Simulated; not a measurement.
# Se_S (+1) in a 54-atom cell of ZnS (F-43m), part 2 of 2

One charge state (+1) of a substitutional impurity in ZnS (F-43m), run in a cell of 54 host atoms with 1 S taken out and 1 Se put in.

Plane-wave PAW DFT, r2SCAN; relaxation and single points of a defect supercell at fixed charge in a uniform background.

So far: Set-up; Geometry, r2SCAN.

## 3. Levels and charges at this geometry

Level of this step: plane-wave PAW DFT, r2SCAN; single point of a charged defect supercell on the structure relaxed with r2SCAN; PAW set soft_1.

Defect states can disperse in a cell of this size, so the energy is taken again at a 2×2×2 shifted mesh, on the relaxed structure. This run also reports how far each state near the gap is spread, and the spin density at the nuclei.

The sampling is now a 2×2×2 shifted mesh.

The input, qp1_M1.point/input.yaml:

```yaml
crystal:
  checkpoint: "../qp1_M1.relax.run"
  host: checkpoint
total_charge: 1
basis:
  ecutwfc: 500
  xc_grid: 2
hamiltonian:
  xc: r2scan
  pseudopotentials: { kind: paw, paw: { folder: soft_1 } }
kpoints:
  mp_grid: { grid: [2, 2, 2], shift: [0.5, 0.5, 0.5] }
magnetization:
  spin_polarized: true
  initial_magnetization: 1
  spin_locking: { lock_magnetization: hard }
scf:
  occupations: { method: fermi_dirac, width: 0.01 }
  max_iter: 100
output:
  forces: true
  eigenvalues: true
  charged_corrections:
    epsilon: 6.09
    static_epsilon: 9.21
    defect_position: [0.25, 0.583333, 0.583333]
  eigenstates: { localisation: true }
  populations: true
  efg: {}
checkpoint:
  read: "../qp1_M1.relax.run"
  write: "../qp1_M1.point.run"
  compress: false
  write_wavefunctions: false
  write_every: 100000
```

On the command line:

```bash
$ dft run input.yaml --threads 4 --pin off --max-ram 15073MiB --backend cpu --events-out ev --progress --plain --runs-dir out
```

Numbers of over 12 decimals in the logs are rounded to 6 here.

Log:

```text
[...]
crystal.checkpoint: the structure is that of <dir>, a `relax` run, at its step 5: its result, under r2scan at a charge of 1 e; 54 atoms read, 0 with a starting moment; crystal.structure_sha256 for this input is
[...]
Crystal: 54 atoms, lattice volume = 1057.178 Å³
Basis set: ecut = 500 eV, 26813 PW (Γ), exchange–correlation on 180×180×180 points (8 copies of the dense FFT grid, shifted against one another)
Bands: 302, of which v1, the nominal top of the filled ones, is band 248 counted from 1 (247 counted from 0)
Symmetry: 1 space group operations
[...]
k-points: 4 of 8 (time reversal used)
[...]
Stability of the state it starts from, as read at its close in the collinear treatment: not read, because the mixer in use, unlike msr1, does not test its closes by its own steps (another_mixer); its run was given moments
Starting moments: Σ|m| = 1 μB on 54 of 54 sites; this step starts from the density that it was given
[...]
SCF iter   1: F=—  HF=-118880.750618 eV  |F-HF|=—  |Δ(HF+E_count)|=         —  Δρ=1.55e-3 (↑1.05e-3 ↓1.55e-3)  dr2=7.03e-2  dr2_τ=7.12e-4  dr2_m=3.10e-3  M=1.000 μB ∫|m|=1.145 μB  β_m=1.20  ethr=1.38e-5  ⟨swp⟩=14.9  Hψ=23232  notcnv=0  defer=25
[...]
spin=Collinear: Kerker preconditioning applied to the charge; magnetization (m = ρ↑ − ρ↓) channel mixes plain (no charge-response kernel on spin).
SCF iter   2: F=—  HF=-118880.751040 eV  |F-HF|=—  |Δ(HF+E_count)|=   4.22e-4  Δρ=1.02e-3 (↑8.74e-4 ↓1.02e-3)  dr2=4.34e-2  dr2_τ=5.53e-5  dr2_m=2.00e-4  M=1.000 μB ∫|m|=1.140 μB  β_m=1.20  ethr=1.38e-5  ⟨swp⟩=2.8  Hψ=4670  notcnv=0  defer=246  κ⁻¹=1.0e0(r=1)
[...]
SCF iter  12: F=-118880.743698 eV  HF=-118880.743698 eV  |F-HF|=2.91e-9  |Δ(HF+E_count)|=   1.75e-9  Δρ=7.18e-7 (↑6.72e-7 ↓7.18e-7)  dr2=1.38e-8  dr2_τ=3.43e-10  dr2_m=2.34e-10  M=1.000 μB ∫|m|=1.139 μB  ethr=6.47e-12  ⟨swp⟩=3.0  Hψ=6406  notcnv=0
SCF 1 converged in 12 iterations: F = -118880.743698 eV  dr2 = 1.38e-8
[...]
this state was not tested for a lower state beside it, because the mixer in use, unlike msr1, does not test its closes by its own steps (another_mixer; see scf.mixing.algorithm and scf.lower_state_search)
SCF converged after 12 iterations
Magnetization: 1.0000 μB (248.0000 up, 247.0000 down)
Absolute magnetization: 1.1436 μB (∫|ρ↑−ρ↓|, with the PAW one-centre terms)
[...]
Per-site moments (μB) at R_I (Å): [(0.00352264, 0.958518), (0.021705, 0.958296), (0.00385867, 0.957062), [... 51 left out ...]
Free energy (F): -118880.743698 eV
[...]
Internal energy: -118880.739064 eV  (E = F + TS)
E sigma→0 (E₀):  -118880.741381 eV
Entropy (-TS):   -0.004634 eV (-0.086 meV/atom)
Fermi energy:    5.530660 (↑ 7.207533, ↓ 5.470618) eV
[...]
--- Forces (eV/Å), atoms counted from 1 ---
  atom   1  Zn     0.03105359     0.00312449     0.03169238
  atom   2  S     -0.02144605    -0.00936624    -0.03172470
  [... 1 atom left out ...]
  atom   4  S     -0.03672852    -0.00325845    -0.04280050
  [... 1 atom left out ...]
  atom   6  S     -0.02873310    -0.00043816    -0.04607152
  [... 3 atoms left out ...]
  atom  10  Se    -0.03132422     0.03720939    -0.03905277
  [... 6 atoms left out ...]
  atom  17  Zn     0.05300218    -0.04181268     0.03566732
  [... 4 atoms left out ...]
  atom  22  S     -0.04237106     0.00084774    -0.03285536
  [... 6 atoms left out ...]
  atom  29  Zn     0.03239123     0.00626341     0.03913106
  [... 3 atoms left out ...]
  atom  33  Zn     0.02991786    -0.04410614     0.06601617
  [... 1 atom left out ...]
  atom  35  Zn     0.03742115    -0.00370612     0.04188921
  [... 10 atoms left out ...]
  atom  46  S     -0.02212660     0.00823314    -0.02741518
  [... 1 atom left out ...]
  atom  48  S     -0.04897192     0.00988417    -0.02119564
  [... 6 atoms left out ...]
  max |Σ_I F_I| component: 6.33e-4 eV/Å
--- PAW observables at the nuclei: V_zz in 10²¹ V/m², potentials from the cell's mean, atoms counted from 1 ---
  [... 6 lines on atoms farther from the defect left out ...]
  atom   4  S  V_zz =    -0.785940   η = 0.5953   by run symmetry: allowed
            electrostatic potential = -1632.693839 V   contact ρ = 19865.888654 e/Å³   contact ρ_s (e/Å³): all electrons +0.061995, valence +0.053991
  [... 2 lines on atoms farther from the defect left out ...]
  atom   6  S  V_zz =    -0.578610   η = 0.2860   by run symmetry: allowed
[...]
atom  10  Se V_zz =    -3.331526   η = 0.1399   by run symmetry: allowed
[...]
atom  17  Zn V_zz =    +1.229356   η = 0.8076   by run symmetry: allowed
[...]
atom  22  S  V_zz =    -0.578837   η = 0.2694   by run symmetry: allowed
[...]
atom  29  Zn V_zz =    +1.650196   η = 0.5292   by run symmetry: allowed
[...]
atom  33  Zn V_zz =    +1.164171   η = 0.8927   by run symmetry: allowed
[...]
atom  35  Zn V_zz =    +0.356784   η = 0.7559   by run symmetry: allowed
[...]
atom  46  S  V_zz =    -0.780407   η = 0.5047   by run symmetry: allowed
[...]
atom  48  S  V_zz =    -0.521319   η = 0.5755   by run symmetry: allowed
[...]
--- Charged-cell corrections in eV (Makov–Payne, q = +1.000 e, ε = 6.090 of the electrons, 9.210 with the ions) ---
[...]
E_corr1          = +0.335193  (monopole, q²α_M/2εL)
  F Makov-Payne    = n/a  (the rows are of the electrons' constant alone; dft place-levels tells what screens the charge)
[...]
--- Band table (eV; the first three rows and the last of 8) ---
[...]
[... further k-points left out ...]
--- Löwdin populations: 54 sites ---
  site symbol       q [e]    m [muB]
     0     Zn     10.6703     0.0006
     1      S      7.1088     0.0334
  [... 1 atom left out ...]
     3      S      7.1054     0.0375
  [... 1 atom left out ...]
     5      S      7.1020     0.0448
  [... 3 atoms left out ...]
     9     Se     17.0726     0.0892
  [... 6 atoms left out ...]
    16     Zn     10.6726     0.0013
  [... 4 atoms left out ...]
    21      S      7.1019     0.0452
  [... 6 atoms left out ...]
    28     Zn     10.6726     0.0014
  [... 3 atoms left out ...]
    32     Zn     10.6726     0.0013
  [... 1 atom left out ...]
    34     Zn     10.6725     0.0011
  [... 10 atoms left out ...]
    45      S      7.1061     0.0357
  [... 1 atom left out ...]
    47      S      7.1032     0.0413
  [... 6 atoms left out ...]
  spilling = 0.010207 (of n_electrons = 495.000000)
```

Wall time 8.2 min (4 threads of Arm Neoverse V1, shared host); peak memory 8.3 GiB.

Under r2SCAN at a 2×2×2 shifted mesh the largest force component on this structure is 0.07 eV/Å.

States next to the filling edge at the first k-point, on the run's own zero (eigenstates.tsv). The participation number counts the atoms that a state is spread over, of 54; bands count from 0.

```csv
spin,band,energy (eV),occupation,participation,largest share on,share
down,240,4.966,1.00,37.5,S22,0.04
down,241,5.017,1.00,34.0,Se10,0.07
down,242,5.022,1.00,33.4,Se10,0.07
down,243,5.128,1.00,37.4,Se10,0.08
down,244,5.217,1.00,37.6,Se10,0.07
down,245,5.233,1.00,37.0,Se10,0.07
down,246,5.636,0.00,39.5,Se10,0.06
down,247,5.647,0.00,38.6,Se10,0.06
down,248,8.831,0.00,53.1,Zn1,0.02
down,249,9.552,0.00,52.7,Zn35,0.02
down,250,9.710,0.00,51.7,Zn7,0.03
up,242,4.971,1.00,33.4,Se10,0.08
up,243,5.111,1.00,38.3,Se10,0.08
up,244,5.167,1.00,38.6,Se10,0.07
up,245,5.178,1.00,38.3,Se10,0.07
up,246,5.583,1.00,40.5,Se10,0.05
up,247,5.589,1.00,39.9,Se10,0.05
up,248,8.822,0.00,53.1,Zn1,0.02
up,249,9.553,0.00,52.7,Zn35,0.02
up,250,9.709,0.00,51.7,Zn7,0.03
up,251,9.880,0.00,50.9,Zn35,0.04
up,252,9.899,0.00,49.7,Zn43,0.03
```

Valence electrons by atom (Löwdin), nearest atoms first, with the excess over far atoms of the same element, which can also hold differences between inequivalent host sites (the log counts sites from 0):

```csv
atom,distance from the centre (Å),electrons,excess
Se10,0.01,17.073,-
Zn35,2.41,10.672,0.003
Zn17,2.42,10.673,0.003
Zn33,2.42,10.673,0.003
Zn29,2.43,10.673,0.003
S6,3.82,7.102,-0.008
S4,3.82,7.105,-0.004
S46,3.82,7.106,-0.004
```

The largest moments in the atoms' spheres: Se10 0.05, S52 0.03, S22 0.03, S14 0.03, S6 0.03, S26 0.03 μB.

Isotropic hyperfine couplings from the contact spin densities (Fermi contact term with core polarisation, no dipolar part), the largest:

```csv
atom,isotope,distance from the centre (Å),contact spin density (e/Å³),A (MHz)
Se10,77Se,0.01,0.185,23.4
Zn29,67Zn,2.43,-0.209,-8.7
Zn17,67Zn,2.42,-0.201,-8.4
Zn33,67Zn,2.42,-0.201,-8.3
Zn35,67Zn,2.41,-0.184,-7.6
Zn41,67Zn,5.87,-0.164,-6.8
Zn19,67Zn,5.88,-0.163,-6.8
Zn49,67Zn,5.87,-0.153,-6.4
Zn23,67Zn,5.87,-0.147,-6.1
Zn53,67Zn,5.87,-0.142,-5.9
```

From the caveats of place-levels on the r2SCAN run of this state at a 2×2×2 shifted mesh, each cut to its opening words:

- charge +1 (1 μB): it parts from the run at its places by a charge that spreads by about 3.3 Å along one vector (1.6 Å or more is wide), by its potential at epsilon 6.09, taken [...]
- charge +1 (1 μB): a band-filling correction moves a carrier to the host's band edge, which changes its energy by -0.218 eV
- charge +1 (1 μB): its moments are held at its close (magnetization.spin_locking), by a field of 0.059 eV a Bohr magneton, and its energy and levels are of the state that this [...]
- charge +1 (1 μB): flagged: stability check not made

## 4. Outcome

```
charge                                                                 : +1
total moment                                                           : 1.00 μB, locked in the input
energy gained in the first finished relaxation of this state as set up : 0.62 eV, from the randomly displaced start
largest displacement from the ideal sites                              : 0.10 Å
neighbours of Se10                                                     : Zn 2.41, Zn 2.42, Zn 2.42, Zn 2.44, S 3.82, S 3.82, S 3.83, S 3.83, S 3.83, S 3.83, S 3.83, S 3.83, S 3.83, S 3.83 Å
move of Se10 off its site                                              : 0.00 Å
states at the filling edge                                             : filled in part
largest moment in an atom's sphere                                     : 0.05 μB on Se10
```

**Reading.** At charge +1 the cell relaxes by 0.62 eV from its start (a figure that depends in part on that start) in its first finished relaxation; after the last one (r2SCAN) atoms stand up to 0.10 Å from the ideal sites. place-levels (r2SCAN) holds charge +1 at 1 μB, and puts (+1/0) at 0.00 eV (with band filling) above the valence top, with a gap of 2.70 eV. The energy fell by 0.621 eV from the randomly displaced start; against the sites as typed, Zn29 ends farthest off, by 0.10 Å, once the mean shift is taken out. Against a neutral run at the same places, place-levels reads the difference in charge as wide (3.27 Å where it is widest against the cell, wide from 1.62 Å); the carrier so read can be that of either run. Under r2SCAN at a 2×2×2 shifted mesh, some levels at the filling edge are filled in part, under a smearing of 0.01 eV. Under r2SCAN at a 2×2×2 shifted mesh, the place-levels run that reads this state adds a band-filling term of -0.22 eV, which it does where it finds carriers beyond a band edge of the host. Under r2SCAN the spin or a carrier reads as spread out; as far as it is, those hyperfine couplings shrink as the cell grows and aren't those of a centre alone. Keep in mind: r2SCAN makes the gap too small and tends to spread out bound carriers.

[Logs are printed without paths, hosts, clocks, repeated set-up lines and the standing remarks that a program may print on its own settings, such as how far it seeks lower states.]

[Hosts, paths, dates, database ids (printed as entryN), source tags and the programs' standing remarks are cut or masked in the printed files.]

[A defect's name tells the site on which it was built; relaxed atoms can leave that site.]

[For some hosts the program warned that the k-mesh of the response run may be too coarse for force constants and the static dielectric constant; such warnings are not shown here.]
